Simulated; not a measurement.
# P_N in GaN (F-43m), charge −1, part 2 of 2

How does the lattice of GaN (F-43m) respond to P_N at charge −1, and which states lie at the filling edge? The model is a cell of 54 host atoms with 1 N taken out and 1 P put in.

Plane-wave PAW DFT, r2SCAN; relaxation and single points of a defect supercell at fixed charge in a uniform background.

So far: Set-up; Relaxation, r2SCAN.

### Step 3. Levels and charges at this geometry

Level of this step: plane-wave PAW DFT, r2SCAN; single point of a charged defect supercell on the structure relaxed with r2SCAN; PAW set soft_1.

This run also reports how far each state near the gap is spread, and the spin density at the nuclei.

qm1_M1.point/input.yaml reads:

```yaml
crystal:
  checkpoint: "../qm1_M1.relax.run"
  host: checkpoint
total_charge: -1
basis:
  ecutwfc: 500
  xc_grid: 2
hamiltonian:
  xc: r2scan
  pseudopotentials: { kind: paw, paw: { folder: soft_1 } }
kpoints:
  mp_grid: { grid: [2, 2, 2], shift: [0.5, 0.5, 0.5] }
magnetization:
  spin_polarized: true
  initial_magnetization: 1
  spin_locking: { lock_magnetization: hard }
scf:
  occupations: { method: fixed }
  max_iter: 100
output:
  forces: true
  eigenvalues: true
  charged_corrections:
    epsilon: 6.0
    static_epsilon: 10.56
    defect_position: [0.416667, 0.416667, 0.416667]
  eigenstates: { localisation: true }
  populations: true
  efg: {}
  band_densities: [{ bands: [v1, v1] }, { bands: [c1, c1] }]
  write_density: true
  write_potential: true
  volumetric_format: npy
checkpoint:
  read: "../qm1_M1.relax.run"
  write: "../qm1_M1.point.run"
  compress: false
  write_wavefunctions: false
  write_every: 100000
```

Started as:

```console
dft run input.yaml --threads 4 --pin off --max-ram 7536MiB --backend cpu --events-out ev --progress --plain --runs-dir out
```

Numbers of over 12 decimals in the logs are rounded to 6 here.

Output:

```text
[...]
Warning: at least one further symmetry operation maps every atom of the structure, as the run holds it, onto an atom to within 2.70e-5 (fractional), and is not used: no operation is sought that the atoms, as the run holds them, miss by more than 2.00e-5, [...]
[...]
crystal.checkpoint: the structure is that of <dir>, a `relax` run, at its step 5: its result, under r2scan at a charge of -1 e; 54 atoms read, 0 with a starting moment; crystal.structure_sha256 for this input is
[...]
Crystal: 54 atoms, lattice volume = 614.353 Å³
Basis set: ecut = 500 eV, 15593 PW (Γ), exchange–correlation on 144×144×144 points (8 copies of the dense FFT grid, shifted against one another)
Bands: 298, of which v1, the nominal top of the filled ones, is band 244 counted from 1 (243 counted from 0)
Symmetry: 1 space group operations
[...]
k-points: 4 of 8 (time reversal used)
[...]
Stability of the state it starts from, as read at its close in the collinear treatment: not read, because the mixer in use, unlike msr1, does not test its closes by its own steps (another_mixer); its run was given moments
Starting moments: Σ|m| = 1 μB on 54 of 54 sites; this step starts from the density that it was given
[...]
SCF iter   1: F=—  HF=-113120.669930 eV  |F-HF|=—  |Δ(HF+E_count)|=         —  Δρ=3.70e-7 (↑3.67e-7 ↓3.70e-7)  dr2=2.31e-9  dr2_τ=1.21e-11  dr2_m=4.28e-13  M=1.000 μB ∫|m|=1.061 μB  β_m=1.20  ethr=2.52e-12  ⟨swp⟩=3.9  Hψ=5877  notcnv=0
[...]
SCF iter   2: F=-113120.669930 eV  HF=-113120.669930 eV  |F-HF|=3.49e-9  |Δ(HF+E_count)|=   3.59e-9  Δρ=2.97e-7 (↑2.97e-7 ↓2.96e-7)  dr2=1.45e-9  dr2_τ=7.06e-12  dr2_m=7.35e-14  M=1.000 μB ∫|m|=1.061 μB  ethr=1.00e-12  ⟨swp⟩=6.0  Hψ=10594  notcnv=0
SCF 1 converged in 2 iterations: F = -113120.669930 eV  dr2 = 1.45e-9
[...]
this state was not tested for a lower state beside it, because the mixer in use, unlike msr1, does not test its closes by its own steps (another_mixer; see scf.mixing.algorithm and scf.lower_state_search)
SCF converged after 2 iterations
Magnetization: 1.0000 μB (244.0000 up, 243.0000 down)
Absolute magnetization: 1.0357 μB (∫|ρ↑−ρ↓|, with the PAW one-centre terms)
[...]
Per-site moments (μB) at R_I (Å): [(0.00255423, 0.801695), (0.022306, 0.801695), (0.00253475, 0.789706), [... 51 left out ...]
Free energy (F): -113120.669930 eV
[...]
Internal energy: -113120.669930 eV  (E = F + TS)
E sigma→0 (E₀):  -113120.669930 eV
Fermi energy:    12.942209 (↑ 13.366540, ↓ 9.950626) eV
[...]
--- Forces (eV/Å), atoms counted from 1 ---
  atom   1  Ga    -0.00021577    -0.00073388    -0.00045541
  atom   2  N     -0.00010540     0.00030365    -0.00059429
  [... 23 atoms left out ...]
  atom  26  N      0.00026151     0.00044617     0.00031106
  atom  27  Ga    -0.00159478    -0.00128900    -0.00100700
  atom  28  P      0.00056887     0.00064976     0.00092806
  atom  29  Ga     0.00009718     0.00007543     0.00002482
  [... 2 atoms left out ...]
  atom  32  N      0.00035195     0.00091773     0.00083973
  atom  33  Ga    -0.00008509    -0.00048412     0.00013994
  atom  34  N     -0.00031199    -0.00113258     0.00033343
  [... 9 atoms left out ...]
  atom  44  N      0.00039318     0.00002346    -0.00007207
  atom  45  Ga    -0.00092447    -0.00072483     0.00006760
  atom  46  N     -0.00071648    -0.00110084     0.00009786
  [... 8 atoms left out ...]
  max |Σ_I F_I| component: 4.57e-3 eV/Å
--- PAW observables at the nuclei: V_zz in 10²¹ V/m², potentials from the cell's mean, atoms counted from 1 ---
  [... 50 lines on atoms farther from the defect left out ...]
  atom  26  N  V_zz =    -1.541261   η = 0.7276   by run symmetry: allowed
            electrostatic potential = -518.250211 V   contact ρ = 1412.655569 e/Å³   contact ρ_s (e/Å³): all electrons +0.568141, valence +0.557601
  atom  27  Ga V_zz =    -0.419297   η = 0.0050   by run symmetry: allowed
[...]
atom  28  P  V_zz =    +0.087825   η = 0.0153   by run symmetry: allowed
[...]
atom  29  Ga V_zz =    -0.543643   η = 0.0910   by run symmetry: allowed
[...]
atom  32  N  V_zz =    -1.676177   η = 0.6133   by run symmetry: allowed
[...]
atom  33  Ga V_zz =    -0.543630   η = 0.0851   by run symmetry: allowed
[...]
atom  34  N  V_zz =    -1.547479   η = 0.7284   by run symmetry: allowed
[...]
atom  44  N  V_zz =    -1.676412   η = 0.6128   by run symmetry: allowed
[...]
atom  45  Ga V_zz =    -0.541383   η = 0.0792   by run symmetry: allowed
[...]
atom  46  N  V_zz =    -1.547669   η = 0.7282   by run symmetry: allowed
[...]
--- Charged-cell corrections in eV (Makov–Payne, q = -1.000 e, ε = 6.000 of the electrons, 10.560 with the ions) ---
[...]
E_corr1          = +0.407697  (monopole, q²α_M/2εL)
  F Makov-Payne    = n/a  (the rows are of the electrons' constant alone; dft place-levels tells what screens the charge)
[...]
--- Band table (eV; the first three rows and the last of 8) ---
[...]
[... further k-points left out ...]
--- Löwdin populations: 54 sites ---
  site symbol       q [e]    m [muB]
     0     Ga     12.1841     0.0119
     1      N      5.8207     0.0281
  [... 23 atoms left out ...]
    25      N      5.8186     0.0178
    26     Ga     12.3557     0.0240
    27      P      5.1966    -0.0011
    28     Ga     12.3550     0.0229
  [... 2 atoms left out ...]
    31      N      5.8188     0.0174
    32     Ga     12.3551     0.0229
    33      N      5.8182     0.0169
  [... 9 atoms left out ...]
    43      N      5.8188     0.0174
    44     Ga     12.3550     0.0229
    45      N      5.8182     0.0169
  [... 8 atoms left out ...]
  spilling = 0.001767 (of n_electrons = 487.000000)
--- Band densities, each state counted as filled ---
  window                                       electrons  max residual (eV)  cut levels
  bands: [v1, v1]                    1.000000 + 1.000000             1.1e-5           0
  bands: [c1, c1]                    1.000000 + 1.000000             1.0e-4           0
```

Elapsed: 2.1 min, on 4 threads of Arm Neoverse V1, shared host; peak memory 4.8 GiB.

States next to the filling edge at the first k-point, on the run's own zero (eigenstates.tsv). The participation number counts the atoms that a state is spread over, of 54; bands count from 0.

```tsv
spin	band	energy (eV)	occupation	participation	largest share on	share
down	237	8.961	1.00	31.2	N54	0.06
down	238	9.310	1.00	28.1	N36	0.06
down	239	9.310	1.00	28.1	N38	0.06
down	240	9.452	1.00	8.7	P28	0.27
down	241	9.950	1.00	11.0	P28	0.22
down	242	9.951	1.00	11.0	P28	0.22
down	243	12.518	0.00	52.7	N2	0.03
down	244	14.030	0.00	48.5	Ga27	0.05
down	245	14.130	0.00	47.3	Ga29	0.04
down	246	14.130	0.00	47.3	Ga45	0.05
down	247	14.296	0.00	49.7	Ga27	0.04
up	238	9.280	1.00	28.1	N6	0.06
up	239	9.280	1.00	28.1	N38	0.06
up	240	9.427	1.00	8.6	P28	0.28
up	241	9.924	1.00	10.9	P28	0.22
up	242	9.924	1.00	10.9	P28	0.22
up	243	12.423	1.00	52.7	N2	0.03
up	244	13.912	0.00	46.5	Ga27	0.06
up	245	14.037	0.00	45.1	Ga33	0.04
up	246	14.037	0.00	45.1	Ga45	0.05
up	247	14.217	0.00	49.0	Ga27	0.04
up	248	14.544	0.00	42.7	Ga27	0.05
```

Valence electrons by atom (Löwdin), nearest atoms first, with the excess over far atoms of the same element, which can also hold differences between inequivalent host sites (the log counts sites from 0):

```tsv
atom	distance from the centre (Å)	electrons	excess
P28	0.00	5.197	-
Ga45	2.18	12.355	0.165
Ga33	2.18	12.355	0.165
Ga27	2.19	12.356	0.166
Ga29	2.19	12.355	0.165
N46	3.23	5.818	0.000
N34	3.23	5.818	0.000
N44	3.23	5.819	0.000
```

The atoms' spheres hold 0.49 of the 1 μB, none over 0.03 μB.

Contact couplings A = (2/3) μ0 ge μB gN μN ρs / (2S h), for each element's most abundant magnetic isotope:

```tsv
atom	isotope	distance from the centre (Å)	contact spin density (e/Å³)	A (MHz)
Ga31	69Ga	3.73	0.784	125.0
Ga43	69Ga	3.73	0.784	125.0
Ga15	69Ga	3.74	0.784	125.0
Ga39	69Ga	3.73	0.784	125.0
Ga23	69Ga	3.74	0.784	125.0
Ga11	69Ga	3.74	0.784	125.0
Ga5	69Ga	5.84	0.783	124.8
Ga37	69Ga	5.84	0.783	124.8
Ga13	69Ga	5.84	0.783	124.8
Ga35	69Ga	3.73	0.760	121.2
```

Spin density in the ac plane at fractional y = 0.417, through the centre, with atoms of N and P within 0.45 Å of it.

Values in units of 1e-2 e/Å³, 13 rows by 16 columns, each cell a mean:
```
0.1 0.0 0.0 0.0 0.1 0.1 0.0 0.0 0.0 0.2 0.3 0.2 0.0 0.0 0.0 0.0
0.1 0.1 0.1 0.2 0.1 0.0 0.0 0.0 0.0 0.1 0.1 0.1 0.0 0.0 0.0 0.0
0.8 1.2 0.1 0.2 0.1 0.3 1.3 0.3 0.0 0.0 0.2 1.6 0.9 0.1 0.0 0.0
0.2 1.4 0.9 0.0 0.1 0.1 1.3 0.9 0.0 0.2 0.1 0.9 2.2 0.4 0.1 0.2
0.3 0.1 0.1 0.0 0.0 0.0 0.0 0.1 0.0 0.3 0.4 0.1 0.2 0.1 0.1 0.4
0.2 0.1 0.0 0.0 0.0 0.0 0.0 0.0 0.0 0.1 0.2 0.2 0.1 0.0 0.1 0.2
0.2 0.3 0.0 0.0 0.0 0.0 0.0 0.0 0.0 0.0 0.1 0.4 0.2 0.0 0.0 0.0
0.6 1.9 0.8 0.0 0.0 0.0 0.0 0.0 0.0 0.0 0.0 1.2 1.6 0.3 0.0 0.0
0.0 0.4 0.3 0.0 0.0 0.0 0.1 0.0 0.0 0.0 0.0 0.1 0.4 0.2 0.0 0.1
0.1 0.1 0.1 0.2 0.2 0.0 0.0 0.0 0.0 0.0 0.0 0.1 0.2 0.1 0.1 0.1
0.4 0.2 0.1 0.2 0.1 0.1 0.2 0.0 0.0 0.0 0.1 0.2 0.1 0.2 0.1 0.0
1.2 2.7 0.6 0.1 0.1 0.3 1.9 0.7 0.0 0.1 0.1 1.3 1.4 0.1 0.1 0.0
0.2 1.3 1.1 0.1 0.1 0.0 0.7 0.6 0.1 0.3 0.3 0.2 1.0 0.5 0.0 0.1
```
Columns run along a (9.5 Å), rows up along c (9.5 Å). Atoms in or near the plane, at fractional coordinates: N at (0.08, 0.08), N at (0.08, 0.42), N at (0.08, 0.76), N at (0.42, 0.08), P at (0.42, 0.42), N at (0.42, 0.76), N at (0.75, 0.08), N at (0.75, 0.42), N at (0.75, 0.75).

Electrostatic potential energy in the ac plane at fractional y = 0.417, through the centre, with atoms of N and P within 0.45 Å of it. With pseudopotentials it is smooth inside the atoms' cores, unlike the true potential.

Values in eV, 13 rows by 16 columns, each cell a mean:
```
  2   8  12   9   3   4   5  12  11   3   6   2  10  12   6   5
  3   8  13  13  10   4   6  12  14  12   6   4  11  14  13   8
-17 -22   6  11  11  -2 -27  -5  12  12   8 -22 -12  11  12  11
 -4 -29 -11   4   2   3 -20 -26   5   3   5 -13 -32  -2   4   4
  2   7  10   8   2   1   8   9   9   2   7   3   7   9   3   6
  2   8  13  13   9   4   8  13  13   9   3   3  11  13  11   5
 -7  -5  12  14  10 -11 -21  -1  12  13  10 -10  -1  13  13  11
-13 -36  -7  10   9  -9 -36 -33   1  10   9 -20 -35  -1   7   7
  2  -3   0   4   1   3  -6 -18  -1   3   2   2  -4   3   2   5
  1   7  12   9   2   1   8  11  11   9   2   1   8  12   8   3
  2   5  13  13  11   5   4  13  14  13  10   2   8  13  13  11
-15 -33  -2  11  10  -1 -32 -13  11  10   9 -25 -26   6  10  10
  2 -17 -11   4   2   3 -12 -21   4   1   3  -3 -23  -4   2   3
```
Columns run along a (9.5 Å; values clipped at the 3rd and 97th percentile), rows up along c (9.5 Å). Atoms in or near the plane, at fractional coordinates: N at (0.08, 0.08), N at (0.08, 0.42), N at (0.08, 0.76), N at (0.42, 0.08), P at (0.42, 0.42), N at (0.42, 0.76), N at (0.75, 0.08), N at (0.75, 0.42), N at (0.75, 0.75).

Valence density in the ac plane at fractional y = 0.417, through the centre, with atoms of N and P within 0.45 Å of it. It is the smooth field of the valence electrons, not physical close to the nuclei.

Ten even steps from '_' (0.1 e/Å³) to '@' (3.4 e/Å³), each cell a mean:
```
::..__....__..::--::............::--::............::--
....____________......____________..::..____________..
....____________......______________....____________..
::--..__________..::--::__________..::::..__________..
++%%**--________..==%%##--..______..==##**--________..
==@@@@##::______..--%%@@%%--______..--@@@@%%::______..
::++@@%%==..........++%%@@++....__..::++@@@@==....__..
....----::............::----....::::..::--==--....::::
::..__________......__________..::--::..__....__..::--
....____________....______________......____________..
....____________......______________....____________..
::::..__________..::::..____________::::::__________..
==##**::________............______..--####--..______..
==@@@@##::______....____......______--%%@@%%--..____..
::**@@%%==..____......____::....____..++%%@@++::..__..
..::--==--................::............--==--::..::::
::..............::..................::........__..::--
....__________......______________......____________..
....____________....________________....______________
::::..__________..::::..____________..::..__________..
==##**--________..--**++::________..--****::________..
--@@@@%%::______..==%%@@##::________--%%@@%%--______..
::++@@@@==....__..::**@@@@==..____..::++@@@@++....__..
..::--==--....::::..::==++--....::::..::--++==::..::::
```
Columns run along a (9.5 Å), rows up along c (9.5 Å). Atoms in or near the plane, at fractional coordinates: N at (0.08, 0.08), N at (0.08, 0.42), N at (0.08, 0.76), N at (0.42, 0.08), P at (0.42, 0.42), N at (0.42, 0.76), N at (0.75, 0.08), N at (0.75, 0.42), N at (0.75, 0.75).

From the caveats of place-levels on the r2SCAN run of this state at a 2×2×2 shifted mesh, each cut to its opening words:

- charge −1 (1 μB): it parts from the run at its places by a charge that spreads by about 2.9 Å along one vector (1.3 Å or more is wide), by its potential at epsilon 6, taken for [...]
- charge −1 (1 μB): a band-filling correction moves a carrier to the host's band edge, which changes its energy by -1.481 eV
- charge −1 (1 μB): its alignment with the host at atomic sites is doubtful: the mean over the far sites moves by +0.0671 eV from their farther parts to their nearer, more than [...]
- charge −1 (1 μB): flagged: stability check not made

### Step 4. Outcome

| Item | Value |
| --- | --- |
| charge | −1 |
| total moment | 1.00 μB, locked in the input |
| energy gained in the first finished relaxation of this state as set up | 4.68 eV, from the randomly displaced start |
| largest displacement from the ideal sites | 0.24 Å |
| neighbours of P28 | Ga 2.18, Ga 2.18, Ga 2.18, Ga 2.18, N 3.23, N 3.23, N 3.23, N 3.23, N 3.23, N 3.23, N 3.23, N 3.23, N 3.23, N 3.23 Å |
| move of P28 off its site | 0.00 Å |
| states at the filling edge | highest filled above lowest empty |

What this shows: At charge −1 the cell relaxes by 4.68 eV from its start (a figure that depends in part on that start) in its first finished relaxation; after the last one (r2SCAN) atoms stand up to 0.24 Å from the ideal sites. place-levels (r2SCAN) holds charge −1 at 1 μB, and puts (0/−1) at 2.21 eV (with band filling) above the valence top, with a gap of 2.17 eV. The energy fell by 4.681 eV from the randomly displaced start; against the sites as typed, Ga45 ends farthest off, by 0.24 Å, once the mean shift is taken out. Against a neutral run at the same places, place-levels reads the difference in charge as wide (2.90 Å where it is widest against the cell, wide from 1.35 Å); the carrier so read can be that of either run. Under r2SCAN at a 2×2×2 shifted mesh, the highest filled level lies above the lowest empty one, over k-points or spin channels, which fixed occupations don't describe. Under r2SCAN at a 2×2×2 shifted mesh, the place-levels run that reads this state adds a band-filling term of -1.48 eV, which it does where it finds carriers beyond a band edge of the host. Under r2SCAN the spin or a carrier reads as spread out; as far as it is, those hyperfine couplings shrink as the cell grows and aren't those of a centre alone. Limits: r2SCAN makes the gap too small and tends to spread out bound carriers.

[Logs are printed without paths, hosts, clocks, repeated set-up lines and the standing remarks that a program may print on its own settings, such as how far it seeks lower states.]

[Hosts, paths, dates, database ids (printed as entryN), source tags and the programs' standing remarks are cut or masked in the printed files.]

[A defect's name tells the site on which it was built; relaxed atoms can leave that site.]

[For some hosts the program warned that the k-mesh of the response run may be too coarse for force constants and the static dielectric constant; such warnings are not shown here.]
